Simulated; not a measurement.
## Polarisability and absorbance of two-dimensional CaH2SO (model structure)

A sheet has no bulk dielectric constant, so the results for CaH2SO (model structure) are given per area. The cell was made here by substitution or stacking, whether or not such a phase is known.

Main program and level: unnamed code; DFT, PBE, plane-wave PAW, default files, scalar-relativistic, independent-particle optical response without local fields.

This is a report of a sequence of runs, with most program output left out.

### 1. Set-up

The cell holds 5 atoms: 1 Ca, 1 S, 1 O and 2 H. Cell: a = 3.929 Å, b = 3.929 Å, c = 33.016 Å, α = 90.0°, β = 90.0°, γ = 120.0°. The O of the upper face replaced by S in a single layer of CaH2O2. Vacuum lies along c. The height across the vacuum is the one that the program set for its solve, not the one typed.

### 2. Relaxation

Spectra hang on bond lengths, so the cell is first brought to its minimum.

This step: DFT, PBE, plane-wave PAW, default files, scalar-relativistic, relaxation.

Input file input.yaml:

```yaml
crystal:
  lattice:
    - [3.92947, 0.0, 0.0]
    - [-1.964735, 3.40302084, 0.0]
    - [0.0, 0.0, 20.208727]
  atoms:
    - { symbol: Ca, position: [0.66666667, 0.33333333, 0.5] }
    - { symbol: S, position: [0.0, 0.0, 0.56228636] }
    - { symbol: O, position: [0.33333333, 0.66666667, 0.43771364] }
    - { symbol: H, position: [0.0, 0.0, 0.61400983] }
    - { symbol: H, position: [0.33333333, 0.66666667, 0.38599017] }
  periodic: [true, true, false]
kpoints:
  mp_grid: { grid: [8, 8, 1] }
scf:
  occupations: { method: fermi_dirac, width: 0.05 }
hamiltonian:
  xc: pbe
  pseudopotentials: { kind: paw }
output:
  forces: true
  stress: true
relax:
  f_tol: 0.02
  max_steps: 50
  cell: {}
```

On the command line:

```console
> dft run input.yaml --threads 4 --pin off --max-ram 8192MiB --backend cpu --events-out ev --progress --plain --runs-dir out
```

Run time: 7.3 s. Hardware: 4 threads of AMD EPYC 9R45, shared host; peak memory 0.65 GiB; 25 s of CPU time.

With the open boundary the program solves in a cell lengthened to 33.0 Å along the normal; volumes below are of that cell.

Step by step:

```tsv
step	energy less that of the first step (eV)	largest force component (eV/Å)	volume (Å³)
1	0.0000	17.8103	441.49
2	-2.0463	6.1911	443.68
3	-2.4639	1.9696	445.61
4	-2.5125	0.4838	451.47
5	-2.5193	0.0985	450.81
6	-2.5199	0.0082	450.63
7*	-2.5226	0.0087	450.63
```

Relaxation steps marked * repeat the geometry before them on a plane-wave basis chosen anew for their cell, so energy and pressure can jump there.

The run keeps the 6 symmetry operations that it works with, so distortions that break them were not tested.

```tsv
cell as run	before	after	change
a (Å)	3.929	3.970	+1.0 %
b (Å)	3.929	3.970	+1.0 %
```

The atoms that moved most (Å, along periodic axes as changes of fractional coordinates times the final cell, across vacuum about the mean position):

```tsv
atom	dx	dy	dz	length
H4	0.000	0.000	0.285	0.285
Ca1	0.000	0.000	-0.277	0.277
H5	0.000	0.000	0.040	0.040
O3	0.000	0.000	-0.035	0.035
S2	0.000	0.000	-0.013	0.013
```

Final coordinates:

```xyz
5
Lattice="3.9699 0.0000 0.0000 -1.9850 3.4381 0.0000 0.0000 0.0000 33.0160" Properties=species:S:1:pos:R:3
Ca    1.9850    1.1460    9.8270
S     0.0000    0.0000   11.3505
O     0.0000    2.2920    8.8106
H     0.0000    0.0000   12.6938
H     0.0000    2.2920    7.8399
```

The relaxation ends with a largest force component of 0.0087 eV/Å.

### 3. Ground state and bands

First the ground state: is it a metal or has it a gap?

This step: DFT, PBE, plane-wave PAW, default files, scalar-relativistic, ground state.

Input file input.yaml:

```yaml
crystal:
  lattice:
    - [3.969923911, 0.0, 0.0]
    - [-1.9849619555, 3.438054958, 0.0]
    - [0.0, 0.0, 33.0159741191]
  atoms:
    - { symbol: Ca, position: [0.6666666667, 0.3333333333, 0.2976429779] }
    - { symbol: S, position: [0.0, 0.0, 0.3437894056] }
    - { symbol: O, position: [0.3333333333, 0.6666666667, 0.2668588427] }
    - { symbol: H, position: [0.0, 0.0, 0.3844734574] }
    - { symbol: H, position: [0.3333333333, 0.6666666667, 0.2374587566] }
  periodic: [true, true, false]
kpoints:
  mp_grid: { grid: [8, 8, 1] }
  band_path:
    path:
      - [0.0, 0.0, 0.0]
      - [0.5, 0.0, 0.0]
      - [0.33333333, 0.33333333, 0.0]
      - [0.0, 0.0, 0.0]
    npoints: 20
scf:
  occupations: { method: fermi_dirac, width: 0.05 }
  n_extra_bands: 9
hamiltonian:
  xc: pbe
  pseudopotentials: { kind: paw }
output:
  forces: true
  stress: true
  populations: true
  write_bands: true
```

Wall time 4 s (4 threads); peak memory 0.83 GiB; 15 s of CPU time.

Read-outs, printed or worked out from the files:

```
free energy                  : -3322.1873 eV
Fermi energy                 : -3.076 eV
gap by band count            : 1.918 eV
electrons                    : 24
symmetry operations          : 6
gap on the k-mesh            : 1.918 eV
gap on the path              : 1.918 eV
least direct gap on the path : 1.918 eV
```

There is a gap, 1.92 eV on the path, so no carriers' term is needed. The cell is left with forces up to 0.01 eV/Å after its relaxation.

The electronic bands at the labelled points (eV, zero at the Fermi level; v1 is the highest filled band, c1 the lowest empty one):

```tsv
point	v4	v3	v2	v1	c1	c2	c3	c4
Γ	-3.43	-3.43	-0.99	-0.99	0.93	2.30	2.74	3.15
halfway	-3.51	-3.38	-2.00	-1.23	1.75	3.02	3.16	3.83
M	-3.81	-3.35	-2.60	-1.42	3.00	3.65	3.97	4.70
halfway	-3.77	-3.46	-2.50	-1.72	3.25	3.86	4.01	4.82
K	-3.66	-3.65	-2.35	-2.04	3.46	4.09	4.26	5.12
halfway	-3.53	-3.40	-2.11	-1.39	2.00	3.16	3.40	4.08
Γ	-3.43	-3.43	-0.99	-0.99	0.93	2.30	2.74	3.15
```

### 4. Spectrum

The spectrum is a sum over vertical transitions between filled and empty bands at the fixed density, so many empty bands are needed.

This step: DFT, PBE, plane-wave PAW, default files, scalar-relativistic, independent-particle optical response without local fields.

input.yaml, the sections that differ from step 3:

```yaml
kpoints:
  mp_grid: { grid: [8, 8, 1] }
scf:
  occupations: { method: fixed }
output:
  optics:
    e_range: [0, 12]
    de: 0.05
    sigma: 0.1
    nscf_kmesh: { grid: [12, 12, 1] }
    bands: { spectra_wanted_up_to: 12 }
# crystal, hamiltonian: as in step 3
```

Run time: 19 s. Hardware: 4 threads; peak memory 1.4 GiB; 70 s of CPU time.

Numbers from this step:

| Item | Value |
| --- | --- |
| static polarisability along x | 1.096 Å |
| onset (0.5 % absorbance, or the direct gap if higher) | 4.162 eV |
| strongest absorbance peak | 11.09 eV |
| peak absorbance | 10.61 % |
| least direct gap on the mesh | 1.920 eV |
| bands summed | 68 |
| spectra valid up to | 16.63 eV |
| program's estimate of the k-sum error in Im epsilon | 0.09 % |
| electrons in the f-sum | 14.42 |

The absorbance of the free sheet, E ∥ x or y by photon energy; read off at these points:

photon energy (eV), absorbance of the free sheet, E ∥ x or y (%) and a bar:
```
    1.500        0.0 
    1.750        0.0 
    2.000        0.3 #
    2.250        0.2 
    2.500        0.1 
    2.750        0.1 
    3.000        0.1 
    3.250        0.1 
    3.500        0.1 
    3.750        0.1 
    4.000        0.2 #
    4.250        0.8 ##
    4.500        4.2 ############
    4.750        3.5 ##########
    5.000        3.6 ##########
    5.250        4.0 ###########
    5.500        5.5 ################
    5.550        5.6 ################
    5.750        5.0 ##############
    6.000        3.7 ##########
    6.250        4.9 ##############
    6.500        5.2 ###############
    6.750        4.3 ############
    7.000        6.3 ##################
    7.250        7.9 ######################
    7.300        8.4 ########################
    7.500        6.4 ##################
    7.750        4.7 #############
    8.000        5.7 ################
    8.100        6.0 #################
    8.250        5.7 ################
    8.500        5.4 ###############
    8.750        7.7 ######################
    9.000        9.9 ############################
    9.150       10.4 #############################
    9.250        9.9 ############################
    9.500        6.9 ####################
    9.750        6.1 #################
   10.000        5.9 #################
   10.250        5.1 ##############
   10.500        4.9 ##############
   10.750        5.7 ################
   11.000        9.3 ##########################
   11.100       10.6 ##############################
   11.250       10.1 #############################
   11.500        7.5 #####################
   11.750        4.9 ##############
   12.000        5.0 ##############
```

The Im polarisability per area, E ∥ x or y has structure finer than the step of the table below, so its rows give means over 0.25 eV, whole bins alone (the curve runs from 0 to 12 eV). Peaks (eV: height): 4.450: 1.57, 5.500: 1.68, 6.150: 1.37, 7.300: 1.96, 8.100: 1.25, 9.150: 2.00, 11.100: 1.68.

The Im polarisability per area, E ∥ x or y by photon energy; means over each step:

```tsv
photon energy (eV)	Im polarisability per area, E ∥ x or y (Å)
1.50	0
1.75	0.0142
2.00	0.163
2.25	0.126
2.50	0.0718
2.75	0.0467
3.00	0.0353
3.25	0.0368
3.50	0.0386
3.75	0.0417
4.00	0.0861
4.25	0.436
4.50	1.39
4.75	1.21
5.00	1.18
5.25	1.29
5.50	1.61
5.75	1.39
6.00	1.09
6.25	1.32
6.50	1.29
6.75	1.08
7.00	1.48
7.25	1.83
7.50	1.49
7.75	1.05
8.00	1.15
8.25	1.13
8.50	1.09
8.75	1.55
9.00	1.95
9.25	1.86
9.50	1.29
9.75	1.05
10.00	1.01
10.25	0.819
10.50	0.772
10.75	0.908
11.00	1.41
11.25	1.57
11.50	1.14
11.75	0.741
```

The Re polarisability per area, E ∥ x or y by photon energy:

```tsv
photon energy (eV)	Re polarisability per area, E ∥ x or y (Å)
0.00	1.10
0.25	1.10
0.50	1.10
0.75	1.11
1.00	1.13
1.25	1.15
1.50	1.18
1.75	1.24
2.00	1.26
2.25	1.15
2.50	1.18
2.75	1.23
3.00	1.30
3.25	1.38
3.50	1.47
3.75	1.62
4.00	1.88
4.25	2.39
4.50	1.83
4.75	1.50
5.00	1.50
5.25	1.44
5.50	1.24
5.75	0.676
6.00	1.06
6.25	0.891
6.50	0.734
6.75	0.864
7.00	1.13
7.25	0.785
7.50	0.0941
7.75	0.213
8.00	0.565
8.25	0.381
8.50	0.696
8.75	0.904
9.00	0.322
9.25	-0.269
9.50	-0.578
9.75	-0.227
10.00	-0.282
10.25	-0.323
10.50	0.0688
10.75	0.149
11.00	0.376
11.25	-0.329
11.50	-0.828
11.75	-0.676
12.00	-0.607
```

### 5. Static response with local fields

Perturbation theory gives the static response with local fields and the functional's kernel, and it needs no empty bands.

This step: DFT, PBE, plane-wave PAW, default files, scalar-relativistic, static field response by perturbation theory with local fields.

input.yaml, as its differences from that of step 4:

```diff
@@ -19,8 +19,2 @@
   pseudopotentials: { kind: paw }
-output:
-  optics:
-    e_range: [0, 12]
-    de: 0.05
-    sigma: 0.1
-    nscf_kmesh: { grid: [12, 12, 1] }
-    bands: { spectra_wanted_up_to: 12 }
+dielectric: {}
```

The job ended after 19 s (4 threads; peak memory 1.3 GiB).

Read-outs, printed or worked out from the files:

| Property | Result |
| --- | --- |
| static polarisability along x | 1.001 Å |

Polarisability per area with local fields (Å):

```
1.00 0.00 0.00
0.00 1.00 0.00
0.00 0.00 0.32
```

Diagonal elements. Born, by row:

```tsv
atom	Z*xx (e)	Z*yy (e)	Z*zz (e)
Ca1	2.399	2.399	0.638
S2	-1.174	-1.174	-0.301
O3	-1.544	-1.544	-0.372
H4	0.058	0.058	0.046
H5	0.26	0.26	-0.01
```

The principal values of the polarisability per area with local fields are 0.32, 1.00 and 1.00 Å.

### 6. Results

```json
{
  "gap on the path": "1.92 eV",
  "least direct gap on the path": "1.92 eV",
  "static polarisability along x": "1.10 Å",
  "onset (0.5 % absorbance, or the direct gap if higher)": "4.16 eV",
  "strongest absorbance peak": "11.1 eV",
  "peak absorbance": "10.6 %",
  "static polarisability along x (static response with local fields)": "1.00 Å"
}
```

What this shows: At this level (PBE, independent particles) the CaH2SO sheet has a static in-plane polarisability of 1.10 Å (1.00 Å with local fields) and absorbs 0.2 % of green light at normal incidence. The gap on the path is direct, 1.92 eV. The absorbance passes 0.5 % only at 4.16 eV, 2.24 eV above the least direct gap: the lowest transitions are weak or forbidden for this polarisation, or few states take part. In the base run the highest peak of the absorbance is 10.6 % of normally incident light, at 11.09 eV (E ∥ x, up to 12 eV). With local fields and the functional's kernel the static response is 1.00 against 1.10 for independent particles (-9 %). In the base spectrum excitons and phonon-assisted transitions are missing, and so are local fields; PBE gaps are as a rule too small, which pulls the onset down and the polarisability up. In the base run ε includes the program's bounded estimate of what the bands above those summed add. In the base run the cell is 33.0 Å high, and the in-plane polarisability is (ε − 1) times that height over 4π; a run in another cell uses its own height.

[Logs are printed without paths, hosts, clocks, repeated set-up lines and the standing remarks that a program may print on its own settings, such as how far it seeks lower states.]

[Hosts, paths, dates, database ids (printed as entryN), source tags and the programs' standing remarks are cut or masked in the printed files.]
